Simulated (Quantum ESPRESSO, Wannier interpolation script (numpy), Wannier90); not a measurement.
# ZrN: spin Hall conductivity from Wannier functions, part 2 of 2

Wanted: a Wannier model of ZrN with spin–orbit coupling and its spin Hall conductivity.

Quantum ESPRESSO and Wannier90; PBE, plane waves, spinors with spin–orbit coupling; Wannier interpolation.

So far. Step 2 (The state with spin–orbit coupling): The run, held to time reversal, converged; its Fermi energy lies at 17.62 eV on this program's zero.

The database entry behind the starting cell differs from later determinations by our own check (an axis about 0.5 % long against later determinations), so it need not match the best structure at ambient conditions.

## Step 7: Check of the interpolation

Level of this step: PBE plane-wave DFT on spinors with spin-orbit coupling, PseudoDojo norm-conserving fully relativistic potentials; Wannier interpolation (Wannier90).

Before any sum the model is held against the path.

Contents of w.win:

```
(the same file with)
geninterp = true
```

The run is started by

```
> OMP_NUM_THREADS=1 postw90.x w > geninterp.out
```

What it wrote:

```text
[excerpt: banners, tables of k-points and intermediate centres left out]
                                    SYSTEM
                                    ------
                              Lattice Vectors (Ang)
                    a_1     0.000000   2.300000   2.300000
                    a_2     2.300000   0.000000   2.300000
                    a_3     2.300000   2.300000   0.000000
                   Unit Cell Volume:      24.33400  (Ang^3)
                        Reciprocal-Space Vectors (Ang^-1)
                    b_1    -1.365910   1.365910   1.365910
                    b_2     1.365910  -1.365910   1.365910
                    b_3     1.365910   1.365910  -1.365910
 *----------------------------------------------------------------------------*
 |   Site       Fractional Coordinate          Cartesian Coordinate (Ang)     |
 +----------------------------------------------------------------------------+
 | zr   1   0.50000   0.50000   0.50000   |    2.30000   2.30000   2.30000    |
 | n    1   0.00000   0.00000   0.00000   |    0.00000   0.00000   0.00000    |
 *----------------------------------------------------------------------------*
 *-------------------------------- POSTW90 -----------------------------------*
 |  Number of Wannier Functions               :                20             |
 |  Number of electrons per state             :                 1             |
 |  Scissor shift applied to conduction bands :             0.000             |
 |  Number of valence bands                   :       not defined             |
 |  Fermi energy (eV)                         :             0.000             |
 |  Output verbosity (1=low, 5=high)          :                 1             |
 |  Timing Level (1=low, 5=high)              :                 1             |
[... cut ...]
 |  Global interpolation k-points defined     :                 F             |
 *----------------------------------------------------------------------------*
 *----------------------------------------------------------------------------*
 *------------------------Generic Band Interpolation--------------------------*
 |  Compute Properties at given k-points      :                 T             |
 |  Calculate band gradients                  :                 F             |
 |  Write data into a single file             :                 T             |
 *----------------------------------------------------------------------------*
 *---------------------------------- K-MESH ----------------------------------*
 +----------------------------------------------------------------------------+
 |                    Distance to Nearest-Neighbour Shells                    |
 |                    ------------------------------------                    |
 |          Shell             Distance (Ang^-1)          Multiplicity         |
 |          -----             -----------------          ------------         |
 +----------------------------------------------------------------------------+
 | The b-vectors are chosen automatically                                     |
 | The following shells are used:                       1                     |
 +----------------------------------------------------------------------------+
 |                        Shell   # Nearest-Neighbours                        |
 |                        -----   --------------------                        |
 |                          1               8                                 |
 +----------------------------------------------------------------------------+
 | Completeness relation is fully satisfied [Eq. (B1), PRB 56, 12847 (1997)]  |
 +----------------------------------------------------------------------------+
 |                  b_k Vectors (Ang^-1) and Weights (Ang^2)                  |
 |                  ----------------------------------------                  |
 |            No.         b_k(x)      b_k(y)      b_k(z)        w_b           |
 |            ---        --------------------------------     --------        |
 +----------------------------------------------------------------------------+
 |                           b_k Directions (Ang^-1)                          |
 |                           -----------------------                          |
 |            No.           x           y           z                         |
 |            ---        --------------------------------                     |
 +----------------------------------------------------------------------------+
 Reading restart information from file w.chk :
 written on   at 03:55:49 ... done
 *---------------------------------------------------------------------------*
 |                      Generic Band Interpolation routines                  |
 *---------------------------------------------------------------------------*
 |                                All done.                                  |
 *---------------------------------------------------------------------------*
 *===========================================================================*
 *===========================================================================*
 All done: postw90 exiting
```

Hardware: 1 MPI rank of Intel Xeon Platinum 8259CL at 2.50GHz (Skylake/Cascade Lake), shared host.

Wannier model against the run's bands. The electronic bands at the labelled points (eV, zero at the Fermi level; # counts the bands kept):

| point | #7 | #8 | #9 | #10 | #11 | #12 | #13 | #14 |
| --- | --- | --- | --- | --- | --- | --- | --- | --- |
| Γ | -0.42 | -0.42 | -0.42 | -0.42 | -0.35 | -0.35 | 1.57 | 1.57 |
| halfway | -2.23 | -2.23 | 2.39 | 2.39 | 2.78 | 2.78 | 2.85 | 2.85 |
| X | -3.06 | -3.06 | 3.32 | 3.32 | 4.25 | 4.25 | 4.34 | 4.34 |
| halfway | -2.17 | -2.17 | 4.02 | 4.02 | 4.08 | 4.08 | 4.19 | 4.19 |
| U | -0.69 | -0.69 | 3.41 | 3.41 | 3.68 | 3.68 | 5.31 | 5.31 |
| halfway | 1.05 | 1.05 | 1.31 | 1.31 | 4.11 | 4.11 | 5.12 | 5.12 |
| K | -0.69 | -0.69 | 3.41 | 3.41 | 3.68 | 3.68 | 5.31 | 5.31 |
| halfway | 0.84 | 0.84 | 0.88 | 0.88 | 2.72 | 2.72 | 3.27 | 3.27 |
| Γ | -0.42 | -0.42 | -0.42 | -0.42 | -0.35 | -0.35 | 1.57 | 1.57 |
| halfway | 0.63 | 0.63 | 1.14 | 1.14 | 1.16 | 1.16 | 4.75 | 4.75 |
| L | 2.55 | 2.55 | 2.83 | 2.83 | 2.86 | 2.86 | 7.56 | 7.56 |

The same for DFT:

| point | #7 | #8 | #9 | #10 | #11 | #12 | #13 | #14 |
| --- | --- | --- | --- | --- | --- | --- | --- | --- |
| Γ | -0.42 | -0.42 | -0.42 | -0.42 | -0.35 | -0.35 | 1.57 | 1.57 |
| X | -3.10 | -3.10 | 3.32 | 3.32 | 4.39 | 4.39 | 4.50 | 4.50 |
| U | -0.70 | -0.70 | 3.35 | 3.35 | 3.61 | 3.61 | 5.07 | 5.07 |
| K | -0.70 | -0.70 | 3.35 | 3.35 | 3.61 | 3.61 | 5.07 | 5.07 |
| Γ | -0.42 | -0.42 | -0.42 | -0.42 | -0.35 | -0.35 | 1.57 | 1.57 |
| L | 2.94 | 2.94 | 3.01 | 3.01 | 3.07 | 3.07 | 4.73 | 4.73 |

Read from the output:

```
miss along the path near the Fermi energy, r.m.s.  : 0.0327 eV
miss along the path near the Fermi energy, largest : 0.0964 eV
```

## Step 8: Sums over the zone

The spin Berry curvature peaks sharply where spin–orbit coupling splits states near the Fermi energy, so the sum is repeated on finer meshes, and a temperature smooths the occupation step.

A script takes Wannier90's subspace and gauge as they are, with no iterations of its own, and reads the exact spin matrices. Pairs of states closer than 0.02 eV are damped in the spin and orbital sums (the key broadening serves the optics alone). Meshes are rounded to multiples of the Wannier mesh, and the results are averaged over the point group, which imposes its zeros and equalities. 

Contents of berry.in:

```
seed = w
model = wannier90
reduce_mesh = true
fermi_energy = 17.62029
temperature = 300
threads = 4
electrons = 9
meshes = 35 35 35  80 80 80  120 120 120
outer_window = 1.19 40.02
frozen_window = 1.19 20.62
broadening = 0.05
```

The run is started by

```
> python berry.py berry.in
```

What it wrote:

```text
Wannier interpolation of Berry-phase quantities

 bands 32, functions 20, k-points 125 (5 5 5), neighbours 8
 states in the outer window: 26 to 30; frozen: 10 to 20
 subspace: Omega_I = 22.5153 A^2 [...]; least singular value of the projections 1.68e-01; [...]; share on the trial orbitals 0.9782
 total spread 26.3220 A^2
   n      centre (A)                     spread (A^2)
   1    2.3000    2.3000    2.3000     2.8417
   2    2.3000    2.3000    2.3000     2.8417
   3    2.3000    2.3000    2.3000     1.0616
   4    2.3000    2.3000    2.3000     1.0616
   5    2.3000    2.3000    2.3000     1.6465
   6    2.3000    2.3000    2.3000     1.6465
[...]
sums are averaged over 96 operations of the point group (48 with time reversal)
 Fermi level of the model for 9 electrons at 300 K: 17.6208 eV (+1 meV from the typed one)
 model ready after 8 s

 anomalous Hall conductivity at the Fermi level (S/cm)
   mesh            T = 0: yz          zx          xy    |  T: yz          zx          xy       seconds   points summed
   35   35   35          0.0         0.0         0.0  |         0.0         0.0         0.0      17.6     42875
   80   80   80          0.0         0.0         0.0  |         0.0         0.0         0.0       7.5     18125
  120  120  120          0.0         0.0         0.0  |         0.0         0.0         0.0      20.4     51625
 mesh 35 35 35: spin Hall z:xy x:yz y:zx     -72.9     -72.9     -72.9; orbital     676.2     676.2     676.2; Nernst   0.000   0.000   0.000
 mesh 80 80 80: spin Hall z:xy x:yz y:zx    -107.6    -107.6    -107.6; orbital     717.1     717.1     717.1; Nernst   0.000   0.000   0.000
 mesh 120 120 120: spin Hall z:xy x:yz y:zx     -89.7     -89.7     -89.7; orbital     692.4     692.4     692.4; Nernst   0.000   0.000   0.000
 largest part removed by the averaging on the shifted mesh 35 35 35 (noise of model and mesh): ahc 0, shc 20, ohc 186

 at the Fermi level, T = 300 K: states below 9.000, density of states 0.666 /eV a cell
[...]
plasma energies xx yy zz (eV):    8.715    8.715    8.715
[...]
spin Hall conductivity ((hbar/e) S/cm); rows current, columns field
   x         0.0        0.0        0.0
             0.0        0.0      -89.7
             0.0       89.7        0.0
   y         0.0        0.0       89.7
             0.0        0.0        0.0
           -89.7        0.0        0.0
   z         0.0      -89.7        0.0
            89.7        0.0        0.0
             0.0        0.0        0.0
 orbital (atom-centred) Hall conductivity ((hbar/e) S/cm); rows current, columns field
   x         0.0        0.0        0.0
             0.0        0.0      692.4
             0.0     -692.4        0.0
   y         0.0        0.0     -692.4
             0.0        0.0        0.0
           692.4        0.0        0.0
   z         0.0      692.4        0.0
          -692.4        0.0        0.0
             0.0        0.0        0.0
[...]
done after 54 s
```

The job ended after 54 s (4 threads; peak memory 0.23 GiB; 3.1 min of CPU time).

The model follows the run's bands within 1.5 eV of the Fermi energy to 33 meV r.m.s. and 96 meV at worst, inside the 50 and 400 meV that were set as limits.

On the meshes from coarse to fine the spin Hall component z:xy at 300 K reads -73, -108 and -90 (hbar/e) S/cm. The last step changes it by about 20 %, so the sum is not converged.

T = 300 K, mesh [120, 120, 120]. The spin Hall conductivity, z:xy = x:yz = y:zx by shift of the Fermi energy, zero at the neutral filling:

| shift of the Fermi energy (eV) | spin Hall conductivity, z:xy = x:yz = y:zx ((hbar/e) S/cm) |
| --- | --- |
| -1.50 | -12.1 |
| -1.40 | -11.7 |
| -1.30 | -11.5 |
| -1.20 | -11.3 |
| -1.10 | -11.2 |
| -1.00 | -11.2 |
| -0.90 | -11.2 |
| -0.80 | -11.3 |
| -0.65 | -11.7 |
| -0.55 | -11.8 |
| -0.45 | -7.9 |
| -0.35 | 13.1 |
| -0.25 | 7.9 |
| -0.15 | -27.7 |
| -0.05 | -72.1 |
| 0.00 | -89.7 |
| 0.05 | -102 |
| 0.15 | -109 |
| 0.25 | -108 |
| 0.35 | -102 |
| 0.45 | -96.8 |
| 0.55 | -91.5 |
| 0.65 | -85 |
| 0.80 | -68.5 |
| 0.90 | -56.8 |
| 1.00 | -52.8 |
| 1.10 | -73.4 |
| 1.20 | -81.3 |
| 1.30 | -90.3 |
| 1.40 | -87.4 |
| 1.50 | -93.1 |

Lorentzian half width 0.05 eV; sound only where both levels lie in the frozen window. Interband conductivity, Re xx = Re yy = Re zz against photon energy:

| photon energy (eV) | interband conductivity, Re xx = Re yy = Re zz (S/cm) |
| --- | --- |
| 0.000 | 1183 |
| 0.200 | 863 |
| 0.400 | 280 |
| 0.600 | 167 |
| 0.800 | 131 |
| 1.000 | 116 |
| 1.200 | 107 |
| 1.400 | 101 |
| 1.600 | 103 |
| 1.800 | 137 |
| 2.000 | 167 |
| 2.200 | 181 |
| 2.400 | 196 |
| 2.600 | 259 |
| 2.800 | 339 |
| 3.000 | 461 |
| 3.200 | 602 |
| 3.400 | 738 |
| 3.600 | 854 |
| 3.800 | 1013 |
| 4.000 | 1173 |
| 4.200 | 1501 |
| 4.400 | 2112 |
| 4.600 | 2828 |
| 4.800 | 3937 |
| 5.000 | 4625 |
| 5.200 | 5122 |
| 5.400 | 5518 |
| 5.600 | 5932 |
| 5.800 | 6343 |
| 6.000 | 6750 |

## Step 9: Spin Hall conductivity by postw90

postw90 gives one component by its own formula, as a check of size and sign.

Contents of w.win:

```
(the same file with)
berry = true
berry_task = shc
shc_method = qiao
berry_kmesh = 25 25 25
shc_alpha = 1
shc_beta = 2
shc_gamma = 3
kubo_adpt_smr = false
kubo_smr_fixed_en_width = 0.02
fermi_energy_min = 16.6203
fermi_energy_max = 18.6203
fermi_energy_step = 0.1
```

The run is started by

```
> OMP_NUM_THREADS=1 mpirun -n 4 postw90.x w > shc.out
```

What it wrote:

```text
[excerpt: banners, tables of k-points and intermediate centres left out]
                                    SYSTEM
                                    ------
                              Lattice Vectors (Ang)
                    a_1     0.000000   2.300000   2.300000
                    a_2     2.300000   0.000000   2.300000
                    a_3     2.300000   2.300000   0.000000
                   Unit Cell Volume:      24.33400  (Ang^3)
                        Reciprocal-Space Vectors (Ang^-1)
                    b_1    -1.365910   1.365910   1.365910
                    b_2     1.365910  -1.365910   1.365910
                    b_3     1.365910   1.365910  -1.365910
 *----------------------------------------------------------------------------*
 |   Site       Fractional Coordinate          Cartesian Coordinate (Ang)     |
 +----------------------------------------------------------------------------+
 | zr   1   0.50000   0.50000   0.50000   |    2.30000   2.30000   2.30000    |
 | n    1   0.00000   0.00000   0.00000   |    0.00000   0.00000   0.00000    |
 *----------------------------------------------------------------------------*
 *-------------------------------- POSTW90 -----------------------------------*
 |  Number of Wannier Functions               :                20             |
 |  Number of electrons per state             :                 1             |
 |  Scissor shift applied to conduction bands :             0.000             |
 |  Number of valence bands                   :       not defined             |
 |  Fermi energy     :      21 steps from   16.620 to   18.620 eV             |
 |  Output verbosity (1=low, 5=high)          :                 1             |
 |  Timing Level (1=low, 5=high)              :                 1             |
[... cut ...]
 +----------------------------------------------------------------------------+
 | Completeness relation is fully satisfied [Eq. (B1), PRB 56, 12847 (1997)]  |
 +----------------------------------------------------------------------------+
 |                  b_k Vectors (Ang^-1) and Weights (Ang^2)                  |
 |                  ----------------------------------------                  |
 |            No.         b_k(x)      b_k(y)      b_k(z)        w_b           |
 |            ---        --------------------------------     --------        |
 +----------------------------------------------------------------------------+
 |                           b_k Directions (Ang^-1)                          |
 |                           -----------------------                          |
 |            No.           x           y           z                         |
 |            ---        --------------------------------                     |
 +----------------------------------------------------------------------------+
 Reading restart information from file w.chk :
 written on   at 03:55:49 ... done
 Reading overlaps from w.mmn in get_AA_R
 Reading spin matrices from w.spn in get_SS_R : Created
 Reading spin matrices from w.spn in get_SHC_R : Created
 Reading overlaps from w.mmn in get_SHC_R
 Properties calculated in module  b e r r y
   * Spin Hall Conductivity
     Qiao's SHC (Phys.Rev.B 98.214402)
     Fermi energy scan
 Calculation started
 Interpolation grid: 25 25 25
 Using fixed smearing
       fixed smearing width    0.020 eV
 Output data files related to Spin Hall conductivity:
   * w-shc-fermiscan.dat
 All done: postw90 exiting
```

T = 0 K, mesh [25, 25, 25]. Table of spin Hall conductivity, z:xy by shift of the Fermi energy, zero at the Fermi energy typed for the model:

| shift of the Fermi energy (eV) | spin Hall conductivity, z:xy ((hbar/e) S/cm) |
| --- | --- |
| -1.000 | -15.1 |
| -0.900 | -15.1 |
| -0.800 | -15.1 |
| -0.700 | -15.3 |
| -0.600 | -15.5 |
| -0.500 | -15.5 |
| -0.400 | -15 |
| -0.300 | -6.6 |
| -0.200 | 3.2 |
| -0.100 | -268 |
| 0.000 | -80 |
| 0.100 | -251 |
| 0.200 | -31 |
| 0.300 | -410 |
| 0.400 | -72.6 |
| 0.500 | -258 |
| 0.600 | 1206 |
| 0.700 | -85 |
| 0.800 | -43.9 |
| 0.900 | -206 |
| 1.000 | -231 |

The scan is centred on the Fermi energy typed for the model. At zero temperature and on this coarse mesh it is a rough check: at zero shift it gives -80, and the dense sum at 300 K gave -89.7 for this component.

## Step 10: What came out

```
spin Hall conductivity z:xy (spin:current,field) at 300 K : -90 (hbar/e) S/cm
Wannier functions                                         : 20, miss along the path 33 meV r.m.s. near the Fermi energy
```

**Reading.** The spin Hall conductivity z:xy is -90 (hbar/e) S/cm (in doubt, see below). Within ±1.0 eV this spin Hall component is largest in size, about -109, with the Fermi energy shifted by 0.15 eV, and it changes sign in that range; away from zero shift the mesh wasn't checked. In doubt: the spin Hall value (not converged in the mesh). Only the intrinsic part is computed; wherever there are carriers, scattering adds side-jump and skew parts of either sign.

[Logs and program files are shortened in this print: banners, set-up blocks, solver, clock and traceback lines can be left out without a mark of their own.]

[Logs are printed without paths, hosts, clocks, repeated set-up lines and the standing remarks that a program may print on its own settings, such as how far it seeks lower states.]

[Hosts, paths, dates, database ids (printed as entryN), source tags and the programs' standing remarks are cut or masked in the printed files.]

[Where a cell is said to come from a database of computed structures, the database is the Materials Project.]

[Lattice constants of own cells that a recipe calls measured were typed without a cited source.]

[This study's Quantum ESPRESSO runs used version 7.5.]
